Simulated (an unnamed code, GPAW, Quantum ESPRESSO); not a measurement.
# Bands by layer and vacuum level of monolayer H-WS2, part 4 of 7

How far below the vacuum do the levels of monolayer H-WS2 lie, and where along the normal do they sit? Spin–orbit coupling is left out of the bands unless a step names it.

From the literature, measured:
- Band energy, lower spin-split valence band at K against Fermi level: -1.71 eV (spin-resolved ARPES; single-orientation single layer on Au(111), about 45% coverage; 300 K; Energy relative to Fermi level, set by the Au(111) substrate contact; not intrinsic to the freestanding layer). “Spin structure of K valleys in single-layer WS2 on Au(111)”, 2018, arxiv:1807.11235.
- Band energy, valence band at Gamma relative to valence band maximum at K: -0.2 eV (nano-ARPES; single layer reference; read from nano-ARPES map; literature references cited alongside). “Unidirectional Rashba Spin Splitting in Single Layer WS2(1-x)Se2x alloy”, 2022, arxiv:2212.03248.
- Band energy, valence band maximum at K, energy below the Fermi level: 1.48 eV (nano-ARPES; as-grown CVD monolayer on epitaxial graphene/SiC; 6 K; Relative to the Fermi level, which is set by native gating from the graphene/SiC substrate). Quoted in “Graphene-driven correlated electronic states in one dimensional defects within WS2”, 2023, arxiv:2301.02721.

unnamed code, Quantum ESPRESSO 7.5 and GPAW 26.7.0; DFT, LDA, plane-wave PAW, default files, scalar-relativistic (the session's first sound run).

So far, gap on the k-mesh (eV): step 2 (the crystal that the slab is cut from) 1.27; step 3 (relaxing the atoms) 1.99.

### Step 5. The same cell in Quantum ESPRESSO

This step: DFT, LDA, plane waves, ultrasoft GBRV pseudopotentials, scalar-relativistic (Quantum ESPRESSO 7.5).

The main run's cell is run in Quantum ESPRESSO, with other potentials, to see which digits hang on the program.

Input file scf.in:

```
&control
  calculation = 'scf'
  prefix = 'pes'
  outdir = './tmp'
  pseudo_dir = './pp'
  tprnfor = .true.
/
&system
  ibrav = 0
  nat = 3
  ntyp = 2
  ecutwfc = 40.0
  ecutrho = 200.0
  occupations = 'smearing'
  nbnd = 21
  smearing = 'fd'
  degauss = 0.00147
/
&electrons
  conv_thr = 1.8e-08
  mixing_beta = 0.3
  electron_maxstep = 120
  mixing_mode = 'local-TF'
/
ATOMIC_SPECIES
S 32.0600 s_lda_v1.4.uspp.F.UPF
W 183.8400 w_lda_v1.2.uspp.F.UPF
CELL_PARAMETERS angstrom
 3.098393414 0.000000000 -0.000000000
 -1.549196707 2.683287408 -0.000000000
 -0.000000000 -0.000000000 18.127251887
ATOMIC_POSITIONS crystal
S 0.666666667 0.333333333 0.586449276
W 0.333333333 0.666666667 0.500067896
S 0.666666667 0.333333333 0.413684472
K_POINTS automatic
12 12 1 0 0 0
```

Launch:

```
$ OMP_NUM_THREADS=1 mpirun -n 4 pw.x -nk 4 -in scf.in > scf.out
```

Output:

```text
Program PWSCF v.7.5 starts

     This program is part of the open-source Quantum ESPRESSO suite
     for quantum simulation of materials; please cite
         "P. Giannozzi et al., J. Phys.:Condens. Matter 21 395502 (2009);
         "P. Giannozzi et al., J. Phys.:Condens. Matter 29 465901 (2017);
         "P. Giannozzi et al., J. Chem. Phys. 152 154105 (2020);
          URL
     in publications or presentations arising from this work. More details at

     Parallel version (MPI & OpenMP), running on       4 processor cores
     Number of MPI processes:                 4
     Threads/MPI process:                     1

     MPI processes distributed on     1 nodes
     164577 MiB available memory on the printing compute node when the environment starts

     Current dimensions of program PWSCF are:
     Max number of different atomic species (ntypx) = 10
     Max number of k-points (npk) =  40000
     Max angular momentum in pseudopotentials (lmaxx) =  4
     Message from routine setup:
     using ibrav=0 with symmetry is DISCOURAGED, use correct ibrav instead

     K-points division:     npool     =       4
     Subspace diagonalization in iterative solution of the eigenvalue problem:
     a serial algorithm will be used

     G-vector sticks info
     --------------------
     sticks:   dense  smooth     PW     G-vecs:    dense   smooth      PW
     Sum         475     379    121                48581    34751    6029

     Using Slab Decomposition

     bravais-lattice index     =            0
     lattice parameter (alat)  =       5.8551  a.u.
     unit-cell volume          =    1017.0266 (a.u.)^3
     number of atoms/cell      =            3
     number of atomic types    =            2
     number of electrons       =        26.00
     number of Kohn-Sham states=           21
     kinetic-energy cutoff     =      40.0000  Ry
     charge density cutoff     =     200.0000  Ry
     scf convergence threshold =      1.8E-08
     mixing beta               =       0.3000
     number of iterations used =            8  local-TF  mixing
     Exchange-correlation= SLA  PZ   NOGX NOGC
                           (   1   1   0   0   0   0   0)

     celldm(1)=   5.855115  celldm(2)=   0.000000  celldm(3)=   0.000000
     celldm(4)=   0.000000  celldm(5)=   0.000000  celldm(6)=   0.000000

     crystal axes: (cart. coord. in units of alat)
               a(1) = (   1.000000   0.000000  -0.000000 )
               a(2) = (  -0.500000   0.866025  -0.000000 )
               a(3) = (  -0.000000  -0.000000   5.850533 )

     reciprocal axes: (cart. coord. in units 2 pi/alat)
               b(1) = (  1.000000  0.577350  0.000000 )
               b(2) = (  0.000000  1.154701  0.000000 )
               b(3) = (  0.000000  0.000000  0.170925 )

     PseudoPot. # 1 for S  read from file:
     ./pp/s_lda_v1.4.uspp.F.UPF
     Pseudo is Ultrasoft + core correction, Zval =  6.0
     Generated by new atomic code, or converted to UPF format
     Using radial grid of  907 points,  6 beta functions with:
                l(1) =   0
                l(2) =   0
                l(3) =   1
                l(4) =   1
                l(5) =   2
                l(6) =   2
     Q(r) pseudized with  8 coefficients,  rinner =    1.300   1.300   1.300
                                                       1.300   1.300

     PseudoPot. # 2 for W  read from file:
     ./pp/w_lda_v1.2.uspp.F.UPF
     Pseudo is Ultrasoft + core correction, Zval = 14.0
     Generated by new atomic code, or converted to UPF format
     Using radial grid of  923 points,  8 beta functions with:
                l(1) =   0
                l(2) =   0
                l(3) =   0
                l(4) =   1
                l(5) =   1
                l(6) =   2
                l(7) =   2
                l(8) =   3
     Q(r) pseudized with  6 coefficients,  rinner =    1.350   1.350   1.350
                                                       1.350   1.350   1.350
                                                       1.350

     atomic species   valence    mass     pseudopotential
     S                 6.00    32.06000     S ( 1.00)
     W                14.00   183.84000     W ( 1.00)

      6 Sym. Ops. (no inversion) found

   Cartesian axes

     site n.     atom                  positions (alat units)
         1        S      tau(   1) = (   0.5000000   0.2886751   3.4310406  )
         2        W      tau(   2) = (  -0.0000000   0.5773503   2.9256636  )
         3        S      tau(   3) = (   0.5000000   0.2886751   2.4202745  )

     number of k points=    19  Fermi-Dirac smearing, width (Ry)=  0.0015
                       cart. coord. in units 2pi/alat
        k(    1) = (   0.0000000   0.0000000   0.0000000), wk =   0.0138889
        k(    2) = (   0.0000000   0.0962250   0.0000000), wk =   0.0833333
        k(    3) = (   0.0000000   0.1924501   0.0000000), wk =   0.0833333
        k(    4) = (   0.0000000   0.2886751   0.0000000), wk =   0.0833333
        k(    5) = (   0.0000000   0.3849002   0.0000000), wk =   0.0833333
        k(    6) = (   0.0000000   0.4811252   0.0000000), wk =   0.0833333
        k(    7) = (   0.0000000  -0.5773503   0.0000000), wk =   0.0416667
        k(    8) = (   0.0833333   0.1443376   0.0000000), wk =   0.0833333
        k(    9) = (   0.0833333   0.2405626   0.0000000), wk =   0.1666667
        k(   10) = (   0.0833333   0.3367877   0.0000000), wk =   0.1666667
        k(   11) = (   0.0833333   0.4330127   0.0000000), wk =   0.1666667
        k(   12) = (   0.0833333   0.5292377   0.0000000), wk =   0.1666667
        k(   13) = (   0.1666667   0.2886751   0.0000000), wk =   0.0833333
        k(   14) = (   0.1666667   0.3849002   0.0000000), wk =   0.1666667
        k(   15) = (   0.1666667   0.4811252   0.0000000), wk =   0.1666667
        k(   16) = (   0.1666667   0.5773503   0.0000000), wk =   0.0833333
        k(   17) = (   0.2500000   0.4330127   0.0000000), wk =   0.0833333
        k(   18) = (   0.2500000   0.5292377   0.0000000), wk =   0.1666667
        k(   19) = (   0.3333333   0.5773503   0.0000000), wk =   0.0277778

     Dense  grid:    48581 G-vectors     FFT dimensions: (  27,  27, 160)

     Smooth grid:    34751 G-vectors     FFT dimensions: (  24,  24, 144)

     Initial potential from superposition of free atoms

     starting charge      25.8997, renormalised to      26.0000

     negative rho (up, down):  6.305E-02 0.000E+00
     Starting wfcs are   21 randomized atomic wfcs

[...]
Davidson diagonalization with overlap
     ethr =  4.51E-06,  avg # of iterations =  2.5

     negative rho (up, down):  6.589E-02 0.000E+00

     total energy              =    -207.60478018 Ry
     estimated scf accuracy    <       0.00037522 Ry

     iteration #  8     ecut=    40.00 Ry     beta= 0.30
     Davidson diagonalization with overlap
     ethr =  1.44E-06,  avg # of iterations =  6.4

     negative rho (up, down):  6.639E-02 0.000E+00

     total energy              =    -207.60480963 Ry
     estimated scf accuracy    <       0.00016160 Ry

     iteration #  9     ecut=    40.00 Ry     beta= 0.30
     Davidson diagonalization with overlap
     ethr =  6.22E-07,  avg # of iterations =  1.9

     negative rho (up, down):  6.674E-02 0.000E+00

     total energy              =    -207.60487629 Ry
     estimated scf accuracy    <       0.00006784 Ry

     iteration # 10     ecut=    40.00 Ry     beta= 0.30
     Davidson diagonalization with overlap
     ethr =  2.61E-07,  avg # of iterations =  5.2

     negative rho (up, down):  6.640E-02 0.000E+00

     total energy              =    -207.60488911 Ry
     estimated scf accuracy    <       0.00000640 Ry

     iteration # 11     ecut=    40.00 Ry     beta= 0.30
     Davidson diagonalization with overlap
     ethr =  2.46E-08,  avg # of iterations =  2.5

     negative rho (up, down):  6.620E-02 0.000E+00

     total energy              =    -207.60489110 Ry
     estimated scf accuracy    <       0.00000115 Ry

     iteration # 12     ecut=    40.00 Ry     beta= 0.30
     Davidson diagonalization with overlap
     ethr =  4.43E-09,  avg # of iterations =  3.2

     negative rho (up, down):  6.619E-02 0.000E+00

     total energy              =    -207.60489141 Ry
     estimated scf accuracy    <       0.00000002 Ry

     iteration # 13     ecut=    40.00 Ry     beta= 0.30
     Davidson diagonalization with overlap
     ethr =  8.04E-11,  avg # of iterations =  6.3

     negative rho (up, down):  6.617E-02 0.000E+00

     End of self-consistent calculation

          k = 0.0000 0.0000 0.0000 (  4299 PWs)   bands (ev):

   -73.8506 -38.1678 -37.9117 -37.9117 -15.0547 -13.2991  -6.6724  -2.8486
    -2.8486  -2.3108  -1.5073  -1.5073  -0.2696   3.1172   3.1172   3.2931
     3.2931   5.1272   5.4782   5.7144   6.3756

          k = 0.0000 0.0962 0.0000 (  4301 PWs)   bands (ev):

   -73.8489 -38.1622 -37.9426 -37.9189 -14.9256 -13.2519  -6.5205  -3.1654
    -2.7197  -2.6799  -1.7080  -1.3568  -0.3018   2.9332   2.9962   3.1740
     3.3508   5.3425   5.6235   6.1219   6.6596

          k = 0.0000 0.1925 0.0000 (  4314 PWs)   bands (ev):

   -73.8444 -38.1469 -38.0265 -37.9382 -14.5576 -13.1177  -6.1153  -3.8892
    -3.3475  -2.3644  -2.1713  -1.3855  -0.5099   2.3891   2.9206   2.9864
     3.8772   5.7931   6.0423   6.7044   7.7023

          k = 0.0000 0.2887 0.0000 (  4328 PWs)   bands (ev):

   -73.8381 -38.1395 -38.1256 -37.9644 -14.0081 -12.9196  -5.7317  -4.5468
    -4.0740  -2.6801  -1.8823  -1.6869  -0.9950   2.2783   2.7385   3.3363
     4.4032   6.4116   6.6665   7.2212   8.0965

          k = 0.0000 0.3849 0.0000 (  4350 PWs)   bands (ev):

   -73.8319 -38.2504 -38.1042 -37.9908 -13.3791 -12.7002  -6.0331  -4.7559
    -4.5740  -3.1026  -1.9986  -1.4337  -1.3427   2.6112   2.7865   3.7928
     4.7627   6.7692   7.2200   7.4628   8.2113

          k = 0.0000 0.4811 0.0000 (  4360 PWs)   bands (ev):

   -73.8274 -38.3301 -38.0886 -38.0100 -12.8378 -12.5222  -6.5672  -5.2550
    -4.5532  -3.3749  -2.1866  -1.1713  -1.1558   3.0364   3.1496   4.0508
     4.9422   5.9369   7.4250   7.7310   8.9129

          k = 0.0000-0.5774 0.0000 (  4372 PWs)   bands (ev):

   -73.8257 -38.3592 -38.0829 -38.0170 -12.6135 -12.4525  -6.7977  -5.4396
    -4.6033  -3.4683  -2.2454  -1.0698  -0.9637   3.1928   3.5321   4.1013
     4.9933   5.2757   7.5582   7.9616   9.2277

          k = 0.0833 0.1443 0.0000 (  4298 PWs)   bands (ev):

   -73.8458 -38.1517 -37.9983 -37.9334 -14.6770 -13.1611  -6.2376  -3.6750
    -3.1185  -2.4894  -2.1802  -1.2199  -0.4189   2.5164   2.8835   2.9601
     3.7735   5.6601   5.9083   6.5799   7.4108

          k = 0.0833 0.2406 0.0000 (  4321 PWs)   bands (ev):

[...]
4.3446   6.2108   6.4467   7.1255   8.3321

          k = 0.0833 0.3368 0.0000 (  4350 PWs)   bands (ev):

[...]
4.7639   6.8994   7.1181   7.6058   8.0953

          k = 0.0833 0.4330 0.0000 (  4354 PWs)   bands (ev):

[...]
4.8553   6.6538   7.6331   7.6927   8.7277

          k = 0.0833 0.5292 0.0000 (  4355 PWs)   bands (ev):

[...]
4.6427   5.6097   8.0737   8.1709   9.2366

          k = 0.1667 0.2887 0.0000 (  4342 PWs)   bands (ev):

[...]
4.8447   6.8733   7.0796   7.7826   8.3101

          k = 0.1667 0.3849 0.0000 (  4354 PWs)   bands (ev):

[...]
5.1069   7.4288   7.7541   7.8018   8.5837

          k = 0.1667 0.4811 0.0000 (  4363 PWs)   bands (ev):

[...]
5.1018   6.3987   8.3559   8.4961   9.3596

          k = 0.1667 0.5774 0.0000 (  4372 PWs)   bands (ev):

   -73.8242 -38.3225 -38.0876 -38.0781 -12.4432 -12.3573  -6.3695  -5.7431
    -4.4550  -3.5659  -2.7899  -2.2272  -0.4318   2.8305   3.8419   3.8774
     5.0368   5.7690   8.7915   9.3636   9.4399

          k = 0.2500 0.4330 0.0000 (  4370 PWs)   bands (ev):

   -73.8257 -38.2770 -38.1029 -38.0828 -12.6510 -12.4170  -5.9645  -5.5461
    -4.1664  -3.7199  -3.4277  -1.9404  -0.6237   2.5337   3.4299   3.6751
     5.4473   6.9753   8.1611   8.5400   9.0519

          k = 0.2500 0.5292 0.0000 (  4361 PWs)   bands (ev):

   -73.8234 -38.2819 -38.1478 -38.0750 -12.3447 -12.2981  -5.9460  -5.9338
    -4.3814  -3.6673  -3.5195  -2.2860  -0.2681   2.4473   3.3836   4.0364
     5.7083   6.3988   7.8857   9.1134   9.9055

          k = 0.3333 0.5774 0.0000 (  4356 PWs)   bands (ev):

   -73.8225 -38.2460 -38.2025 -38.0720 -12.2463 -12.2327  -6.1169  -5.6038
    -4.7033  -3.8980  -3.3826  -2.4596  -0.0062   2.1032   3.2327   4.2879
     6.0399   6.6073   7.2740   9.2410  10.7246

     the Fermi energy is     0.9665 ev

!    total energy              =    -207.60489147 Ry
     estimated scf accuracy    <          5.7E-09 Ry
     smearing contrib. (-TS)   =       0.00000000 Ry
     internal energy E=F+TS    =    -207.60489147 Ry

     The total energy is F=E-TS. E is the sum of the following terms:
     one-electron contribution =   -1005.91625263 Ry
     hartree contribution      =     503.35219648 Ry
     xc contribution           =     -58.06058807 Ry
     ewald contribution        =     353.01975275 Ry

     convergence has been achieved in  13 iterations

     negative rho (up, down):  6.617E-02 0.000E+00

     Forces acting on atoms (cartesian axes, Ry/au):

     atom    1 type  1   force =     0.00000000    0.00000000    0.00615957
     atom    2 type  2   force =     0.00000000    0.00000000   -0.00002598
     atom    3 type  1   force =     0.00000000    0.00000000   -0.00613359

     Total force =     0.008693     Total SCF correction =     0.000018

     XML data file, charge density, pseudopotentials, collected wavefunctions

     Called by init_run:

     Called by electrons:

     Called by c_bands:

     Called by *egterg:

     Called by h_psi:

     General routines

     Parallel routines

=------------------------------------------------------------------------------=
   JOB DONE.
=------------------------------------------------------------------------------=
```

Numbers from this step:

| Item | Value |
| --- | --- |
| free energy | -2824.6084 eV |
| Fermi energy | 0.9665 eV |
| gap on the k-mesh | 1.987 eV |

### Step 6. Quantum ESPRESSO: planar potential

pp.x writes the bare plus Hartree potential and average.x takes its planar mean, whose flat part in the vacuum is the vacuum level.

Input file pp.in:

```
&inputpp
  prefix = 'pes'
  outdir = './tmp'
  filplot = 'v.dat'
  plot_num = 11
/
```

Input file average.in:

```
1
v.dat
1.0
400
3
3.779
```

Launch:

```
$ OMP_NUM_THREADS=1 pp.x -in pp.in > pp.out
$ OMP_NUM_THREADS=1 average.x < average.in > average.out
```

Output:

```text
[banner, memory and clock lines left out]
Program POST-PROC v.7.5 starts

          URL

     ./tmp/pes.save/

     IMPORTANT: XC functional enforced from input :
     Exchange-correlation= PZ
                           (   1   1   0   0   0   0   0)
     Any further DFT definition will be discarded
     Please, verify this is what you really want

     G-vector sticks info

     negative rho (up, down):  6.617E-02 0.000E+00

     Calling punch_plot, plot_num =  11
     Writing data to file  v.dat
     Message from routine chdens:
     namelist plot not found or invalid, exiting
```

Numbers from this step:

| Property | Result |
| --- | --- |
| ionisation potential, upper face | 5.914 eV |
| upper vacuum level less the lowest empty level (Kohn–Sham affinity) | 3.927 eV |
| ionisation potential, lower face | 5.914 eV |

From the valence-band maximum. The planar mean, electrostatic potential by z:

| z (Å) | planar mean, electrostatic potential (eV) |
| --- | --- |
| 0.0 | 5.91 |
| 0.5 | 5.91 |
| 1.0 | 5.91 |
| 1.5 | 5.91 |
| 2.0 | 5.91 |
| 2.5 | 5.91 |
| 3.0 | 5.91 |
| 3.5 | 5.91 |
| 4.0 | 5.91 |
| 4.5 | 5.91 |
| 5.0 | 5.89 |
| 5.5 | 5.81 |
| 6.0 | 5.43 |
| 6.5 | 3.57 |
| 7.0 | -4.72 |
| 7.5 | -14.6 |
| 8.0 | -8.15 |
| 8.5 | -8.64 |
| 9.0 | -12.6 |
| 9.5 | -10.1 |
| 10.0 | -6.71 |
| 10.5 | -14.1 |
| 11.0 | -8.36 |
| 11.5 | 2.41 |
| 12.0 | 5.19 |
| 12.5 | 5.76 |
| 13.0 | 5.88 |
| 13.5 | 5.91 |
| 14.0 | 5.91 |
| 14.5 | 5.91 |
| 15.0 | 5.91 |
| 15.5 | 5.91 |
| 16.0 | 5.91 |
| 16.5 | 5.91 |
| 17.0 | 5.91 |
| 17.5 | 5.91 |
| 18.0 | 5.91 |

[end of part 4 of 7]

[Logs are printed without paths, hosts, clocks, repeated set-up lines and the standing remarks that a program may print on its own settings, such as how far it seeks lower states.]

[Hosts, paths, dates, database ids (printed as entryN), source tags and the programs' standing remarks are cut or masked in the printed files.]

[Maps of the electrostatic potential energy from the unnamed code leave out the sawtooth potential of an applied field or a dipole correction, so their vacuum need not be flat; work functions include it.]
